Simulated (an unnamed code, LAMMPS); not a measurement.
**A frame of liquid Cd30S15Te15 from 2100 K (60 atoms): geometry optimisation**

How does a frame of liquid Cd30S15Te15 from 2100 K (60 atoms) relax, and what do bonds and levels look like afterwards?

Calculated with the unnamed code; Kohn-Sham DFT, PBE, PAW (set soft_2), plane waves.

## Step 1: The starting structure

The cell holds 60 atoms: 30 Cd, 15 S and 15 Te. Its edges and angles: a = 12.085 Å, b = 12.085 Å, c = 12.085 Å, α = 90.0°, β = 90.0°, γ = 90.0°. 60 atoms (30 Cd, 15 S, 15 Te) placed at random at 5.43 g/cm³, melted at 2500 K for 10 ps at fixed volume with the Stillinger-Weber II-VI potential (Zhou et al., Phys. Rev. B 88, 085309 (2013)). Snapshot at the end of a hold of 5 ps at 2100 K and fixed volume.

What the set-up can't give: The starting topology of bonds comes from the classical model. Only the Γ point is sampled, in a cell whose shortest periodic width is 12 Å. No spin–orbit coupling is included, so levels derived from the heavy atoms are approximate.

## Step 2: The classical run that made the cell

A classical potential makes the cell.

This step: classical MD, Stillinger-Weber II-VI potential (Zhou et al., Phys. Rev. B 88, 085309 (2013)) (LAMMPS 22 Jul 2025 - Update 4).

Contents of in.lmp:

```
# melt-quench of Cd30S15Te15
units metal
atom_style atomic
boundary p p p
region box block 0 12.0850 0 12.0850 0 12.0850
create_box 3 box
mass 1 112.4140   # Cd
mass 2 32.0600   # S
mass 3 127.6000   # Te
create_atoms 1 random 30 529451 NULL overlap 2.22 maxtry 2000
create_atoms 2 random 15 529458 NULL overlap 2.22 maxtry 2000
create_atoms 3 random 15 529465 NULL overlap 2.22 maxtry 2000
pair_style sw
pair_coeff * * CdTeZnSeHgS0.sw Cd S Te
neigh_modify delay 0 every 1 check yes
thermo_style custom step time temp pe press density
thermo_modify norm yes
timestep 0.001
thermo 100
min_style cg
minimize 1e-4 1e-4 200 2000
reset_timestep 0
velocity all create 2500 529452 mom yes dist gaussian
fix lim all nve/limit 0.05
fix lan all langevin 2500 2500 0.1 529453 zero yes
thermo 500
run 1000 post no
unfix lim
unfix lan
thermo 1666
fix md all nvt temp 2500 2500 0.1
run 10000 post no
unfix md
thermo 1000
fix md all nvt temp 2500 2100 0.1
run 3000 post no
unfix md
compute msd all msd com yes
thermo 1250
fix md all nvt temp 2100 2100 0.1
run 5000 post no
print "== T2100: mean square displacement over the hold $(c_msd[4]:%.2f) A^2"
unfix md
uncompute msd
write_dump all custom T2100.dump id type xs ys zs modify sort id
```

Launch:

```console
$ lmp -in in.lmp -log none -nocite
```

Numbers of over 12 decimals in the logs are rounded to 6 here.

Log:

```text
LAMMPS (22 Jul 2025 - Update 4)
Created orthogonal box = (0 0 0) to (12.085 12.085 12.085)
Created 30 atoms
Created 15 atoms
Created 15 atoms
   Step          Time           Temp          PotEng         Press         Density
         0   0              0             -0.085571386    279610.38      5.4260419
       100   0.1            0             -1.8883857      3689.3359      5.4260419
       142   0.142          0             -1.917706       9820.9108      5.4260419
Minimization stats:
  Stopping criterion = energy tolerance
  Energy initial, next-to-last, final =
    -0.0855713859248798  -1.91754476027201  -1.91770597574995
  Force two-norm initial, final = 70.297338 0.36856532
  Iterations, force evaluations = 142 217
   Step          Time           Temp          PotEng         Press         Density
         0   0              2500          -1.917706       21359.05       5.4260419
       500   0.5            2740.5436     -1.5680298      29961.092      5.4260419
      1000   1              2717.5292     -1.5561179      32616.454      5.4260419
   Step          Time           Temp          PotEng         Press         Density
      1000   1              2717.5292     -1.5561179      32616.454      5.4260419
      1666   1.666          2598.8283     -1.5669448      42813.416      5.4260419
      3332   3.332          2489.8416     -1.5721269      43912.692      5.4260419
      4998   4.998          2493.6432     -1.5661205      38390.267      5.4260419
      6664   6.664          2461.8582     -1.5952186      22135.681      5.4260419
      8330   8.33           2450.894      -1.594958       14485.174      5.4260419
[... 2 lines left out ...]
   Step          Time           Temp          PotEng         Press         Density
[... 4 lines left out ...]
   Step          Time           Temp          PotEng         Press         Density
[... 2 lines left out ...]
     16250   16.25          2109.4844     -1.6412152      35395.271      5.4260419
     17500   17.5           2040.018      -1.6468909      21421.728      5.4260419
     18750   18.75          2428.9953     -1.6956585      35315.357      5.4260419
     19000   19             1941.745      -1.7230599      32558.879      5.4260419
== T2100: mean square displacement over the hold 13.99 A^2
```

## Step 3: Single point at the start

A single point comes first, to see the forces before anything moves.

Contents of input.yaml:

```yaml
crystal:
  lattice:
    - [12.085, 0.0, 0.0]
    - [0.0, 12.085, 0.0]
    - [0.0, 0.0, 12.085]
  atoms:
    - { symbol: Cd, position: [0.47727, 0.34477, 0.5569] }
    - { symbol: Cd, position: [0.69667, 0.6164, 0.20907] }
    - { symbol: Cd, position: [0.97179, 0.10925, 0.49404] }
    - { symbol: Cd, position: [0.5616, 0.75924, 0.77712] }
    - { symbol: Cd, position: [0.37765, 0.56506, 0.31079] }
    - { symbol: Cd, position: [0.66691, 0.08309, 0.7075] }
    - { symbol: Cd, position: [0.33063, 0.55556, 0.6018] }
    - { symbol: Cd, position: [0.02718, 0.40735, 0.77541] }
    - { symbol: Cd, position: [0.15823, 0.38849, 0.03334] }
    - { symbol: Cd, position: [0.0322, 0.06155, 0.80699] }
    - { symbol: Cd, position: [0.37569, 0.00508, 0.64315] }
    - { symbol: Cd, position: [0.8815, 0.17868, 0.18084] }
    - { symbol: Cd, position: [0.72984, 0.34776, 0.52744] }
    - { symbol: Cd, position: [0.75561, 0.2399, 0.90776] }
    - { symbol: Cd, position: [0.06001, 0.7528, 0.41355] }
    - { symbol: Cd, position: [0.53853, 0.82556, 0.46492] }
    - { symbol: Cd, position: [0.71858, 0.87296, 0.01434] }
    - { symbol: Cd, position: [0.28848, 0.18117, 0.32078] }
    - { symbol: Cd, position: [0.44787, 0.91395, 0.1872] }
    - { symbol: Cd, position: [0.4636, 0.57679, 0.99] }
    - { symbol: Cd, position: [0.63086, 0.26142, 0.2754] }
    - { symbol: Cd, position: [0.86848, 0.59862, 0.90912] }
    - { symbol: Cd, position: [0.25796, 0.19983, 0.74906] }
    - { symbol: Cd, position: [0.21689, 0.66505, 0.88867] }
    - { symbol: Cd, position: [0.4652, 0.18696, 0.99416] }
    - { symbol: Cd, position: [0.93871, 0.37687, 0.32175] }
    - { symbol: Cd, position: [0.16562, 0.91854, 0.68291] }
    - { symbol: Cd, position: [0.85679, 0.85162, 0.69122] }
    - { symbol: Cd, position: [0.0781, 0.9036, 0.12189] }
    - { symbol: Cd, position: [0.7604, 0.61485, 0.6539] }
    - { symbol: S, position: [0.5095, 0.68051, 0.18332] }
    - { symbol: S, position: [0.60603, 0.32701, 0.88732] }
    - { symbol: S, position: [0.26129, 0.46845, 0.78527] }
    - { symbol: S, position: [0.01953, 0.7165, 0.20574] }
    - { symbol: S, position: [0.69603, 0.66603, 0.43409] }
    - { symbol: S, position: [0.40109, 0.76642, 0.64182] }
    - { symbol: S, position: [0.93262, 0.46211, 0.54258] }
    - { symbol: S, position: [0.42807, 0.3408, 0.32352] }
    - { symbol: S, position: [0.81682, 0.70958, 0.06889] }
    - { symbol: S, position: [0.25991, 0.98252, 0.2402] }
    - { symbol: S, position: [0.69115, 0.89429, 0.80566] }
    - { symbol: S, position: [0.38668, 0.37827, 0.07518] }
    - { symbol: S, position: [0.75228, 0.40646, 0.17577] }
    - { symbol: S, position: [0.78762, 0.17408, 0.39439] }
    - { symbol: S, position: [0.49771, 0.22068, 0.70266] }
    - { symbol: Te, position: [0.02556, 0.68567, 0.75917] }
    - { symbol: Te, position: [0.8876, 0.38729, 0.98264] }
    - { symbol: Te, position: [0.11843, 0.23668, 0.15884] }
    - { symbol: Te, position: [0.39549, 0.81851, 0.97783] }
    - { symbol: Te, position: [0.86243, 0.85519, 0.48728] }
    - { symbol: Te, position: [0.14433, 0.50785, 0.46435] }
    - { symbol: Te, position: [0.19056, 0.61269, 0.16629] }
    - { symbol: Te, position: [0.88889, 0.20256, 0.69022] }
    - { symbol: Te, position: [0.27354, 0.87153, 0.4247] }
    - { symbol: Te, position: [0.64014, 0.01324, 0.4433] }
    - { symbol: Te, position: [0.24073, 0.04176, 0.95106] }
    - { symbol: Te, position: [0.60338, 0.08278, 0.12531] }
    - { symbol: Te, position: [0.90598, 0.02632, 0.0179] }
    - { symbol: Te, position: [0.1641, 0.22482, 0.50392] }
    - { symbol: Te, position: [0.65208, 0.5481, 0.84838] }
kpoints:
  mp_grid: { grid: [1, 1, 1] }
hamiltonian:
  xc: pbe
scf:
  occupations: { method: fermi_dirac, width: 0.05 }
output:
  forces: true
  stress: true
  populations: true
  dos:
    method: { smearing: { sigma: 0.15 } }
    de: 0.1
    projected: { site_lists: { Cd: [Cd], S: [S], Te: [Te] } }
  eigenvalues: true
```

Launch:

```console
$ dft run input.yaml --threads 4 --pin off --max-ram 8192MiB --backend cpu --events-out ev --progress --plain --runs-dir out
```

Log:

```text
Engine: dft, aarch64-unknown-linux-gnu
Pseudopotentials: kind: paw
Pseudopotential: Cd, paw, valence charge 20, recommended cutoff 420 eV (normal), Cd.paw
Pseudopotential: S, paw, valence charge 6, recommended cutoff 420 eV (normal), S.paw
Pseudopotential: Te, paw, valence charge 16, recommended cutoff 420 eV (normal), Te.paw
[... 5 lines on functional and potentials left out ...]
Crystal: 60 atoms, lattice volume = 1764.981 Å³
Basis set: ecut = 420 eV, 34457 PW (Γ), exchange–correlation on 162×162×162 points (8 copies of the dense FFT grid, shifted against one another)
Bands: 558, of which v1, the nominal top of the filled ones, is band 465 counted from 1 (464 counted from 0)
Symmetry: 1 space group operations
Space group: P1 (ITA 1), of the structure as read, at distance tolerance 1.2e-4 Å
k-points: 1
[... 7 lines on functional and potentials left out ...]
Initial density: superposition of atomic densities (neutral atoms: chi_scale 0, normalization atom), corrected by the library's trained network
Initial wavefunctions: pseudopotential atomic-orbital guess
Functional: x = pbe(κ = 0.804, μ = 0.219515), c = pbe(β = 0.066725)
SCF iter   1: F=—  HF=-365865.806102 eV  |F-HF|=—  |Δ(HF+E_count)|=         —  Δρ=3.21e-3  dr2=6.36e-1  ethr=1.77e-3  ⟨swp⟩=6.0  Hψ=1979  notcnv=0  defer=31
preconditioner: auto → LDOS  [metal: Δε(μ)=0.081 eV  Ē_g=10.637 eV  σ=0.050 eV  W_gap=0.38  n_scr=460 (ndim 8)  ℏωp=20.5 eV  f_vac=0.099  D(μ)=20.82/eV (n_scr^D=80)  β→1.0]
SCF iter   2: F=—  HF=-365865.768259 eV  |F-HF|=—  |Δ(HF+E_count)|=   3.78e-2  Δρ=1.93e-3  dr2=1.40e-1  ethr=6.84e-5  ⟨swp⟩=3.0  Hψ=1003  notcnv=0  defer=73
SCF iter   3: F=—  HF=-365865.741155 eV  |F-HF|=—  |Δ(HF+E_count)|=   2.71e-2  Δρ=9.14e-4  dr2=4.56e-2  ethr=1.50e-5  ⟨swp⟩=2.0  Hψ=850  notcnv=0  defer=73
SCF iter   4: F=—  HF=-365865.734036 eV  |F-HF|=—  |Δ(HF+E_count)|=   7.12e-3  Δρ=3.29e-4  dr2=6.75e-3  ethr=4.90e-6  ⟨swp⟩=2.0  Hψ=817  notcnv=0  defer=73
SCF iter   5: F=—  HF=-365865.733241 eV  |F-HF|=—  |Δ(HF+E_count)|=   7.95e-4  Δρ=1.30e-4  dr2=1.10e-3  ethr=7.26e-7  ⟨swp⟩=3.0  Hψ=818  notcnv=0  defer=73
SCF iter   6: F=—  HF=-365865.733187 eV  |F-HF|=—  |Δ(HF+E_count)|=   5.43e-5  Δρ=6.00e-5  dr2=2.06e-4  ethr=1.18e-7  ⟨swp⟩=2.0  Hψ=810  notcnv=0  defer=73
SCF iter   7: F=—  HF=-365865.733324 eV  |F-HF|=—  |Δ(HF+E_count)|=   1.37e-4  Δρ=2.79e-5  dr2=3.96e-5  ethr=2.21e-8  ⟨swp⟩=3.0  Hψ=730  notcnv=0  defer=73
SCF iter   8: F=—  HF=-365865.738073 eV  |F-HF|=—  |Δ(HF+E_count)|=   4.75e-3  Δρ=1.15e-5  dr2=5.79e-6  ethr=4.25e-9  ⟨swp⟩=2.0  Hψ=882  notcnv=0  defer=73
SCF iter   9: F=—  HF=-365865.738073 eV  |F-HF|=—  |Δ(HF+E_count)|=   4.40e-7  Δρ=4.76e-6  dr2=9.83e-7  ethr=6.23e-10  ⟨swp⟩=2.0  Hψ=792  notcnv=0  defer=73
SCF iter  10: F=—  HF=-365865.738073 eV  |F-HF|=—  |Δ(HF+E_count)|=   7.89e-8  Δρ=2.05e-6  dr2=1.67e-7  ethr=1.06e-10  ⟨swp⟩=2.0  Hψ=895  notcnv=0  defer=73
SCF iter  11: F=-365865.738073 eV  HF=-365865.738073 eV  |F-HF|=2.19e-8  |Δ(HF+E_count)|=   1.20e-8  Δρ=8.92e-7  dr2=3.05e-8  ethr=1.08e-11  ⟨swp⟩=11.0  Hψ=2755  notcnv=0
SCF 1 converged in 11 iterations: F = -365865.738073 eV  dr2 = 3.05e-8
  greatest PAW one-centre occupation: 1.000 electrons in one spin orbital (limit 2), on the Cd atom at site 13 (counted from 0), in its partial waves of l = 0
SCF converged after 11 iterations
Free energy (F): -365865.738073 eV
Harris-Foulkes:  -365865.738073 eV  (|F-HF|=2.19e-8)
Internal energy: -365865.553185 eV  (E = F + TS)
E sigma→0 (E₀):  -365865.645629 eV
Entropy (-TS):   -0.184888 eV (-3.081 meV/atom)
Fermi energy:    8.070490 eV
--- Per-component energies (eV) ---
  E_band       = -19468.346330
  E_kinetic    = 19428.921367
  E_local      = -143576.949402  (includes V_loc(G=0)·N_el)
  E_nonlocal   = -3223.548544
  E_hartree    = 69688.938081
  E_xc         = -8600.369390
  E_vxc        = -9490.360281  (∫ρ·V_xc dr)
  E_paw        = -201438.478475  (= ΣΔE_a)
  E_vpaw       = -21984.281662  (= ΣTr[D̂ρ^β])
  E_aug_tail   = -0.002379  (compensation charges beyond the density's cutoff)
  E_ewald      = -98144.064442
  E_smearing   = -0.184888  (= −TS)
  E_closure    = -0.000000  (closes the sum)
  Σ components = -365865.738073   (vs F -365865.738073, Δ=0.00e0)
--- Forces (eV/Å), atoms counted from 1 ---
  atom   1  Cd     0.02615752     0.92642475    -1.84487285
  atom   2  Cd     0.64617513    -0.56914621     0.67530800
  atom   3  Cd    -0.30783905    -1.03612121    -0.38088762
  atom   4  Cd    -1.84826834    -1.36506889    -0.27021786
  atom   5  Cd     0.21453081    -0.35816936     0.07591578
  atom   6  Cd    -0.13491507     0.13440060    -0.67666070
  atom   7  Cd     0.02147145     0.22206008     0.18854332
  atom   8  Cd     0.31615558     0.20576989    -0.10086043
  atom   9  Cd     1.22560632     2.73849015    -1.93727287
  atom  10  Cd     0.06053297    -0.06973892     0.34097900
  atom  11  Cd     0.58438888     0.25931764    -0.21977449
  atom  12  Cd     0.05137440     0.40022194     0.72891516
  atom  13  Cd     0.20082161     0.49395040     0.21131731
  atom  14  Cd     3.28560176    -3.50874505    -0.20942512
[...]
atom  59  Te     0.12621087    -0.13581464     0.94307919
  atom  60  Te    -0.72854905    -0.02064809    -1.03240288
  max |Σ_I F_I| component: 2.95e-5 eV/Å
--- Stress (GPa, compression-positive) ---
        1.398866      -0.101185       0.563742
       -0.101185       1.419829      -0.695329
        0.563742      -0.695329       1.514308
  P = ⅓ Tr σ = 1.4443 GPa (14.443 kbar)
--- Band table (eV) ---
  k-point 0: bands = ["-95.1124", "-95.0523", "-95.0335", "-94.9524", [... 542 levels ...], "13.7869", "13.8334", "13.8800", "13.9226", "13.9396", "13.9753", "14.0584", "14.1055", "14.1491", "14.2011", "14.2579", "14.2911"]
--- Löwdin populations: 60 sites ---
  site symbol       q [e]
     0     Cd     19.1143
     1     Cd     18.7605
     2     Cd     18.9821
[...]
59     Te     16.6087
  spilling = 0.007425 (of n_electrons = 930.000000)
```

Run time: 46 s. Hardware: 4 threads of Arm Neoverse V1, shared host; peak memory 2.7 GiB; 3 min of CPU time.

Reading the cycles: dr2 is the Hartree energy of the density residual (eV), the measure of convergence; HF is the Harris–Foulkes estimate of the energy, which meets the free energy F at convergence.

Read from the output:

```
free energy                             : -365865.7381 eV
free energy per atom                    : -6097.7623 eV/atom
SCF cycles                              : 11
pressure                                : 1.444 GPa
r.m.s. force component                  : 0.9651 eV/Å
longest force                           : 5.061 eV/Å
Fermi energy                            : 8.07 eV
levels partly filled by over 2 per cent : 4
spilling of the projection              : 0.007425
```

The r.m.s. force component of 0.97 eV/Å and the pressure of 1.4 GPa set the starting point.

Length of the force by element:

| element | coordination | atoms | mean length of the force (eV/Å) | spread | least | most |
| --- | --- | --- | --- | --- | --- | --- |
| Cd | all | 30 | 1.14 | 1.04 | 0.197 | 4.81 |
| S | all | 15 | 1.35 | 1.17 | 0.108 | 5.06 |
| Te | all | 15 | 1.49 | 0.981 | 0.319 | 3.67 |

(Part 1 of 3 ends here.)

[Logs are printed without paths, hosts, clocks, repeated set-up lines and the standing remarks that a program may print on its own settings, such as how far it seeks lower states.]

[Hosts, paths, dates, database ids (printed as entryN), source tags and the programs' standing remarks are cut or masked in the printed files.]
